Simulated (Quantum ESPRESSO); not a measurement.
# Bands by layer and vacuum level of monolayer T-SnS2, part 2 of 3

Aim: the bands that angle-resolved photoemission would see on monolayer T-SnS2, and the vacuum level. Spin–orbit coupling is left out of the bands unless a step names it.

Quantum ESPRESSO 7.5; DFT, PBEsol, plane waves, ultrasoft GBRV pseudopotentials, scalar-relativistic.

So far, gap on the k-mesh (eV): step 2 (relaxation) 1.54.

**3. Self-consistent run**

The self-consistent run comes first.

File scf.in:

```
&control
  calculation = 'scf'
  prefix = 'pes'
  outdir = './tmp'
  pseudo_dir = './pp'
  tprnfor = .true.
/
&system
  ibrav = 0
  nat = 3
  ntyp = 2
  ecutwfc = 40.0
  ecutrho = 200.0
  occupations = 'smearing'
  nbnd = 21
  smearing = 'fd'
  degauss = 0.00147
/
&electrons
  conv_thr = 1.8e-08
  mixing_beta = 0.3
  electron_maxstep = 120
  mixing_mode = 'local-TF'
/
ATOMIC_SPECIES
S 32.0600 s_pbesol_v1.4.uspp.F.UPF
Sn 118.7100 sn_pbesol_v1.4.uspp.F.UPF
CELL_PARAMETERS angstrom
 3.638999790 0.000000000 0.000000000
 -1.819499890 3.151464790 0.000000000
 0.000000000 0.000000000 17.933998960
ATOMIC_POSITIONS crystal
S 0.333333330 0.666666670 0.582063700
Sn 0.000000000 0.000000000 0.500000000
S 0.666666670 0.333333330 0.417936300
K_POINTS automatic
12 12 1 0 0 0
```

Run with:

```console
> OMP_NUM_THREADS=1 mpirun -n 4 pw.x -nk 4 -in scf.in > scf.out
```

Log:

```text
[banner, memory and clock lines left out]
Program PWSCF v.7.5 starts

          URL

     Message from routine setup:
     using ibrav=0 with symmetry is DISCOURAGED, use correct ibrav instead

     G-vector sticks info

     bravais-lattice index     =            0
     lattice parameter (alat)  =       6.8767  a.u.
     unit-cell volume          =    1387.9321 (a.u.)^3
     number of atoms/cell      =            3
     number of atomic types    =            2
     number of electrons       =        26.00
     number of Kohn-Sham states=           21
     kinetic-energy cutoff     =      40.0000  Ry
     charge density cutoff     =     200.0000  Ry
     scf convergence threshold =      1.8E-08
     mixing beta               =       0.3000
     number of iterations used =            8  local-TF  mixing
     Exchange-correlation= SLA  PW   PSX  PSC
                           (   1   4  10   8   0   0   0)

     celldm(1)=   6.876713  celldm(2)=   0.000000  celldm(3)=   0.000000
     celldm(4)=   0.000000  celldm(5)=   0.000000  celldm(6)=   0.000000

     crystal axes: (cart. coord. in units of alat)
               a(1) = (   1.000000   0.000000   0.000000 )
               a(2) = (  -0.500000   0.866025   0.000000 )
               a(3) = (   0.000000   0.000000   4.928277 )

     reciprocal axes: (cart. coord. in units 2 pi/alat)
               b(1) = (  1.000000  0.577351 -0.000000 )
               b(2) = (  0.000000  1.154701  0.000000 )
               b(3) = (  0.000000 -0.000000  0.202911 )

     PseudoPot. # 1 for S  read from file:
     ./pp/s_pbesol_v1.4.uspp.F.UPF
     Pseudo is Ultrasoft + core correction, Zval =  6.0
     Generated by new atomic code, or converted to UPF format
     Using radial grid of  907 points,  6 beta functions with:
                l(1) =   0
                l(2) =   0
                l(3) =   1
                l(4) =   1
                l(5) =   2
                l(6) =   2
     Q(r) pseudized with  8 coefficients,  rinner =    1.300   1.300   1.300
                                                       1.300   1.300

     PseudoPot. # 2 for Sn read from file:
     ./pp/sn_pbesol_v1.4.uspp.F.UPF
     Pseudo is Ultrasoft + core correction, Zval = 14.0
     Generated by new atomic code, or converted to UPF format
     Using radial grid of  891 points,  6 beta functions with:
                l(1) =   0
                l(2) =   0
                l(3) =   1
                l(4) =   1
                l(5) =   2
                l(6) =   2
     Q(r) pseudized with  8 coefficients,  rinner =    1.350   1.350   1.350
                                                       1.350   1.350

     atomic species   valence    mass     pseudopotential
     S                 6.00    32.06000     S ( 1.00)
     Sn               14.00   118.71000     Sn( 1.00)

     12 Sym. Ops., with inversion, found

   Cartesian axes

     site n.     atom                  positions (alat units)
         1        S      tau(   1) = (  -0.0000000   0.5773500   2.8685711  )
         2        Sn     tau(   2) = (   0.0000000   0.0000000   2.4641385  )
         3        S      tau(   3) = (   0.5000000   0.2886750   2.0597059  )

     number of k points=    19  Fermi-Dirac smearing, width (Ry)=  0.0015
                       cart. coord. in units 2pi/alat
        k(    1) = (   0.0000000   0.0000000   0.0000000), wk =   0.0138889
        k(    2) = (   0.0000000   0.0962251   0.0000000), wk =   0.0833333
        k(    3) = (   0.0000000   0.1924502   0.0000000), wk =   0.0833333
        k(    4) = (   0.0000000   0.2886753   0.0000000), wk =   0.0833333
        k(    5) = (   0.0000000   0.3849004   0.0000000), wk =   0.0833333
        k(    6) = (   0.0000000   0.4811254   0.0000000), wk =   0.0833333
        k(    7) = (   0.0000000  -0.5773505   0.0000000), wk =   0.0416667
        k(    8) = (   0.0833333   0.1443376   0.0000000), wk =   0.0833333
        k(    9) = (   0.0833333   0.2405627   0.0000000), wk =   0.1666667
        k(   10) = (   0.0833333   0.3367878   0.0000000), wk =   0.1666667
        k(   11) = (   0.0833333   0.4330129   0.0000000), wk =   0.1666667
        k(   12) = (   0.0833333   0.5292380   0.0000000), wk =   0.1666667
        k(   13) = (   0.1666667   0.2886753   0.0000000), wk =   0.0833333
        k(   14) = (   0.1666667   0.3849004   0.0000000), wk =   0.1666667
        k(   15) = (   0.1666667   0.4811254   0.0000000), wk =   0.1666667
        k(   16) = (   0.1666667   0.5773505   0.0000000), wk =   0.0833333
        k(   17) = (   0.2500000   0.4330129   0.0000000), wk =   0.0833333
        k(   18) = (   0.2500000   0.5292380   0.0000000), wk =   0.1666667
        k(   19) = (   0.3333333   0.5773505   0.0000000), wk =   0.0277778

     Dense  grid:    66345 G-vectors     FFT dimensions: (  32,  32, 160)

     Smooth grid:    47399 G-vectors     FFT dimensions: (  27,  27, 144)

     Initial potential from superposition of free atoms

     starting charge      24.9999, renormalised to      26.0000

     negative rho (up, down):  1.657E-04 0.000E+00
     Starting wfcs are   17 randomized atomic wfcs +    4 random wfcs

     per-process dynamical memory:    54.6 Mb

     Self-consistent Calculation

     iteration #  1     ecut=    40.00 Ry     beta= 0.30
     Davidson diagonalization with overlap
     ethr =  1.00E-02,  avg # of iterations = 10.9

     negative rho (up, down):  1.309E-04 0.000E+00

     total energy              =    -207.15074990 Ry
     estimated scf accuracy    <       0.51821680 Ry

     iteration #  2     ecut=    40.00 Ry     beta= 0.30
     Davidson diagonalization with overlap
     ethr =  1.99E-03,  avg # of iterations =  1.1

     negative rho (up, down):  6.404E-04 0.000E+00

     total energy              =    -206.94566040 Ry
     estimated scf accuracy    <       0.33350497 Ry

     iteration #  3     ecut=    40.00 Ry     beta= 0.30
     Davidson diagonalization with overlap
     ethr =  1.28E-03,  avg # of iterations =  2.4

     negative rho (up, down):  1.144E-03 0.000E+00

     total energy              =    -207.02199338 Ry
     estimated scf accuracy    <       0.01080347 Ry

     iteration #  4     ecut=    40.00 Ry     beta= 0.30
     Davidson diagonalization with overlap
     ethr =  4.16E-05,  avg # of iterations =  9.8

     negative rho (up, down):  3.249E-03 0.000E+00

     total energy              =    -207.02061278 Ry
     estimated scf accuracy    <       0.00576854 Ry

     iteration #  5     ecut=    40.00 Ry     beta= 0.30
     Davidson diagonalization with overlap
     ethr =  2.22E-05,  avg # of iterations =  3.9

     negative rho (up, down):  3.475E-03 0.000E+00

     total energy              =    -207.02007892 Ry
     estimated scf accuracy    <       0.00282723 Ry

     iteration #  6     ecut=    40.00 Ry     beta= 0.30
     Davidson diagonalization with overlap
     ethr =  1.09E-05,  avg # of iterations =  2.7

     negative rho (up, down):  3.858E-03 0.000E+00

     total energy              =    -207.02082322 Ry
     estimated scf accuracy    <       0.00024060 Ry

     iteration #  7     ecut=    40.00 Ry     beta= 0.30
     Davidson diagonalization with overlap
     ethr =  9.25E-07,  avg # of iterations =  5.2

     negative rho (up, down):  3.768E-03 0.000E+00

     total energy              =    -207.02084698 Ry
     estimated scf accuracy    <       0.00010701 Ry

     iteration #  8     ecut=    40.00 Ry     beta= 0.30
     Davidson diagonalization with overlap
     ethr =  4.12E-07,  avg # of iterations =  1.1

     negative rho (up, down):  1.727E-03 0.000E+00

     total energy              =    -207.02079681 Ry
     estimated scf accuracy    <       0.00003727 Ry

     iteration #  9     ecut=    40.00 Ry     beta= 0.30
     Davidson diagonalization with overlap
     ethr =  1.43E-07,  avg # of iterations =  8.1

     negative rho (up, down):  1.090E-03 0.000E+00

     total energy              =    -207.02079309 Ry
     estimated scf accuracy    <       0.00000567 Ry

     iteration # 10     ecut=    40.00 Ry     beta= 0.30
     Davidson diagonalization with overlap
     ethr =  2.18E-08,  avg # of iterations =  4.6

     negative rho (up, down):  1.563E-04 0.000E+00

     total energy              =    -207.02078221 Ry
     estimated scf accuracy    <       0.00001028 Ry

     iteration # 11     ecut=    40.00 Ry     beta= 0.30
     Davidson diagonalization with overlap
     ethr =  2.18E-08,  avg # of iterations =  7.9

     negative rho (up, down):  8.073E-05 0.000E+00

     total energy              =    -207.02078309 Ry
     estimated scf accuracy    <       0.00000024 Ry

     iteration # 12     ecut=    40.00 Ry     beta= 0.30
     Davidson diagonalization with overlap
     ethr =  9.04E-10,  avg # of iterations =  4.7

     negative rho (up, down):  4.576E-05 0.000E+00

     total energy              =    -207.02078276 Ry
     estimated scf accuracy    <       0.00000026 Ry

     iteration # 13     ecut=    40.00 Ry     beta= 0.30
     Davidson diagonalization with overlap
     ethr =  9.04E-10,  avg # of iterations =  2.5

     negative rho (up, down):  4.378E-05 0.000E+00

     End of self-consistent calculation

          k = 0.0000 0.0000 0.0000 (  5841 PWs)   bands (ev):

   -23.1616 -23.1616 -23.1145 -23.0866 -23.0866 -16.0399 -14.1971  -7.4112
    -3.3417  -2.9279  -2.9279  -2.5311  -2.5311   0.0551   1.3240   2.9787
     2.9787   3.9030   4.0779   4.9275   6.1918

          k = 0.0000 0.0962 0.0000 (  5864 PWs)   bands (ev):

   -23.1661 -23.1571 -23.1111 -23.0898 -23.0865 -15.9607 -14.1373  -7.4255
    -3.5447  -3.2943  -3.1672  -2.8450  -2.4582   0.3678   1.7447   2.8335
     3.1596   4.0677   4.1455   5.0808   6.0316

          k = 0.0000 0.1925 0.0000 (  5902 PWs)   bands (ev):

   -23.1797 -23.1458 -23.1039 -23.0951 -23.0849 -15.7269 -13.9715  -7.5229
    -4.6231  -3.6078  -3.5587  -3.2036  -2.4403   0.5727   2.2114   3.2137
     3.5876   4.2790   4.5008   5.3803   5.5784

          k = 0.0000 0.2887 0.0000 (  5904 PWs)   bands (ev):

   -23.2003 -23.1340 -23.1106 -23.0836 -23.0789 -15.3527 -13.7434  -7.8589
    -5.5824  -4.2152  -4.0570  -3.0833  -2.5093   0.1663   2.4689   3.7395
     3.9944   4.5480   5.0639   5.2332   5.9422

          k = 0.0000 0.3849 0.0000 (  5944 PWs)   bands (ev):

   -23.2220 -23.1277 -23.1196 -23.0687 -23.0674 -14.8737 -13.5358  -8.4693
    -6.2703  -4.5475  -4.4265  -2.9916  -2.6062  -0.3728   2.4612   3.6999
     4.1898   4.6004   5.3879   5.9290   6.4816

          k = 0.0000 0.4811 0.0000 (  5936 PWs)   bands (ev):

   -23.2383 -23.1258 -23.1258 -23.0577 -23.0560 -14.3755 -13.4623  -9.0438
    -6.7421  -4.6659  -4.5774  -2.9691  -2.6825  -0.7632   2.3309   3.6372
     4.1957   4.2256   6.2041   6.7710   7.3078

          k = 0.0000-0.5774 0.0000 (  5934 PWs)   bands (ev):

   -23.2443 -23.1281 -23.1256 -23.0537 -23.0514 -14.1006 -13.5111  -9.2705
    -6.9219  -4.7484  -4.5427  -2.9799  -2.7108  -0.9011   2.2685   3.7414
     3.8876   4.2221   7.1191   7.2583   7.5532

          k = 0.0833 0.1443 0.0000 (  5865 PWs)   bands (ev):

   -23.1740 -23.1507 -23.1046 -23.0952 -23.0854 -15.8041 -14.0244  -7.4800
    -4.1183  -3.9916  -3.2503  -2.8418  -2.6668   0.6275   2.2850   2.7777
     3.5103   4.2966   4.3334   5.3484   5.6480

          k = 0.0833 0.2406 0.0000 (  5918 PWs)   bands (ev):

[...]
3.7740   4.5923   4.8262   5.2996   5.7918

          k = 0.0833 0.3368 0.0000 (  5922 PWs)   bands (ev):

[...]
3.9526   4.6999   5.2572   5.6457   6.2183

          k = 0.0833 0.4330 0.0000 (  5962 PWs)   bands (ev):

[...]
4.0774   4.4863   5.8579   6.4213   6.9152

          k = 0.0833 0.5292 0.0000 (  5945 PWs)   bands (ev):

[...]
4.0149   4.1296   6.7489   7.2827   7.6798

          k = 0.1667 0.2887 0.0000 (  5929 PWs)   bands (ev):

[...]
3.8961   4.8160   5.2254   5.6197   5.8809

          k = 0.1667 0.3849 0.0000 (  5953 PWs)   bands (ev):

[...]
4.2535   4.8046   5.6766   6.1397   6.2794

          k = 0.1667 0.4811 0.0000 (  5948 PWs)   bands (ev):

[...]
4.3148   4.5713   6.4418   7.0142   7.0779

          k = 0.1667 0.5774 0.0000 (  5933 PWs)   bands (ev):

   -23.2244 -23.1446 -23.1156 -23.0633 -23.0559 -13.9306 -13.4619  -9.3390
    -6.6694  -5.5957  -4.8508  -3.2052  -2.9356  -0.0903   3.3478   3.7349
     4.2065   4.4325   7.2217   7.2377   7.6810

          k = 0.2500 0.4330 0.0000 (  5947 PWs)   bands (ev):

   -23.2096 -23.1535 -23.1053 -23.0833 -23.0531 -14.2248 -13.3755  -9.0721
    -6.4054  -5.7487  -4.8286  -3.5064  -2.7872   0.3125   3.2515   3.9693
     4.5991   5.5677   5.5719   6.4643   6.8989

          k = 0.2500 0.5292 0.0000 (  5940 PWs)   bands (ev):

   -23.2057 -23.1628 -23.1021 -23.0770 -23.0570 -13.8323 -13.4245  -9.3889
    -6.3963  -5.9625  -5.2695  -3.3199  -2.9365   0.2261   3.4924   3.8121
     4.8104   5.3804   6.6464   7.0135   7.1545

          k = 0.3333 0.5774 0.0000 (  5907 PWs)   bands (ev):

   -23.1848 -23.1848 -23.0875 -23.0875 -23.0599 -13.5595 -13.5595  -9.4965
    -6.1238  -6.1238  -5.7087  -3.1258  -3.1258   0.2622   3.6878   3.6878
     5.1576   6.0997   6.7309   6.7310   7.0260

     the Fermi energy is    -1.9082 ev

!    total energy              =    -207.02078280 Ry
     estimated scf accuracy    <       0.00000002 Ry
     smearing contrib. (-TS)   =      -0.00000000 Ry
     internal energy E=F+TS    =    -207.02078280 Ry

     The total energy is F=E-TS. E is the sum of the following terms:
     one-electron contribution =    -771.75680618 Ry
     hartree contribution      =     392.50378070 Ry
     xc contribution           =     -59.34277329 Ry
     ewald contribution        =     231.57501598 Ry

     convergence has been achieved in  13 iterations

     negative rho (up, down):  4.378E-05 0.000E+00

     Forces acting on atoms (cartesian axes, Ry/au):

     atom    1 type  1   force =     0.00000000   -0.00000000    0.00209846
     atom    2 type  2   force =     0.00000000   -0.00000000    0.00000000
     atom    3 type  1   force =     0.00000000    0.00000000   -0.00209846

     Total force =     0.002968     Total SCF correction =     0.000059

     XML data file, charge density, pseudopotentials, collected wavefunctions

                                        0.00s GPU  (     368 calls)
```

Elapsed: 27 s, on 4 MPI ranks of Arm Neoverse V1, shared host; 1.8 min of CPU time.

This step gave:

```yaml
free_energy: -2816.6612 eV
fermi_energy: -1.908 eV
gap_on_the_k_mesh: 1.539 eV
```

**4. Planar potential and vacuum level**

pp.x writes the bare plus Hartree potential and average.x takes its planar mean, whose flat part in the vacuum is the vacuum level.

File pp.in:

```
&inputpp
  prefix = 'pes'
  outdir = './tmp'
  filplot = 'v.dat'
  plot_num = 11
/
```

File average.in:

```
1
v.dat
1.0
400
3
3.779
```

Run with:

```console
> OMP_NUM_THREADS=1 pp.x -in pp.in > pp.out
> OMP_NUM_THREADS=1 average.x < average.in > average.out
```

Log:

```text
[banner, memory and clock lines left out]
Program POST-PROC v.7.5 starts

          URL

     ./tmp/pes.save/

     IMPORTANT: XC functional enforced from input :
     Exchange-correlation= PBESOL
                           (   1   4  10   8   0   0   0)
     Any further DFT definition will be discarded
     Please, verify this is what you really want

     G-vector sticks info

     negative rho (up, down):  4.378E-05 0.000E+00

     Calling punch_plot, plot_num =  11
     Writing data to file  v.dat
     Message from routine chdens:
     namelist plot not found or invalid, exiting
```

The job ended after 2 s (1 MPI rank).

Numbers from this step:

- ionisation potential, upper face: 6.753 eV
- upper vacuum level less the lowest empty level (Kohn–Sham affinity): 5.214 eV
- ionisation potential, lower face: 6.753 eV

From the valence-band maximum. Table of planar mean, electrostatic potential by z:

z (Å), planar mean, electrostatic potential (eV) and a bar from the least value:
```
      0.0        6.8 ##############################
      0.5        6.8 ##############################
      1.0        6.8 ##############################
      1.5        6.8 ##############################
      2.0        6.8 ##############################
      2.5        6.8 ##############################
      3.0        6.8 ##############################
      3.5        6.8 ##############################
      4.0        6.8 ##############################
      4.5        6.7 ##############################
      5.0        6.7 ##############################
      5.5        6.7 ##############################
      6.0        6.4 #############################
      6.5        5.0 ###########################
      7.0       -1.3 #################
      7.5       -8.8 #####
      8.0       -5.2 ###########
      8.5       -8.2 ######
      9.0      -12.3 
      9.5       -7.3 ########
     10.0       -5.8 ##########
     10.5       -8.5 ######
     11.0        0.0 ###################
     11.5        5.3 ############################
     12.0        6.5 ##############################
     12.5        6.7 ##############################
     13.0        6.7 ##############################
     13.5        6.8 ##############################
     14.0        6.8 ##############################
     14.5        6.8 ##############################
     15.0        6.8 ##############################
     15.5        6.8 ##############################
     16.0        6.8 ##############################
     16.5        6.8 ##############################
     17.0        6.8 ##############################
     17.5        6.8 ##############################
```

[end of part 2 of 3]

[Logs are printed without paths, hosts, clocks, repeated set-up lines and the standing remarks that a program may print on its own settings, such as how far it seeks lower states.]

[Hosts, paths, dates, database ids (printed as entryN), source tags and the programs' standing remarks are cut or masked in the printed files.]

[Maps of the electrostatic potential energy from the unnamed code leave out the sawtooth potential of an applied field or a dipole correction, so their vacuum need not be flat; work functions include it.]
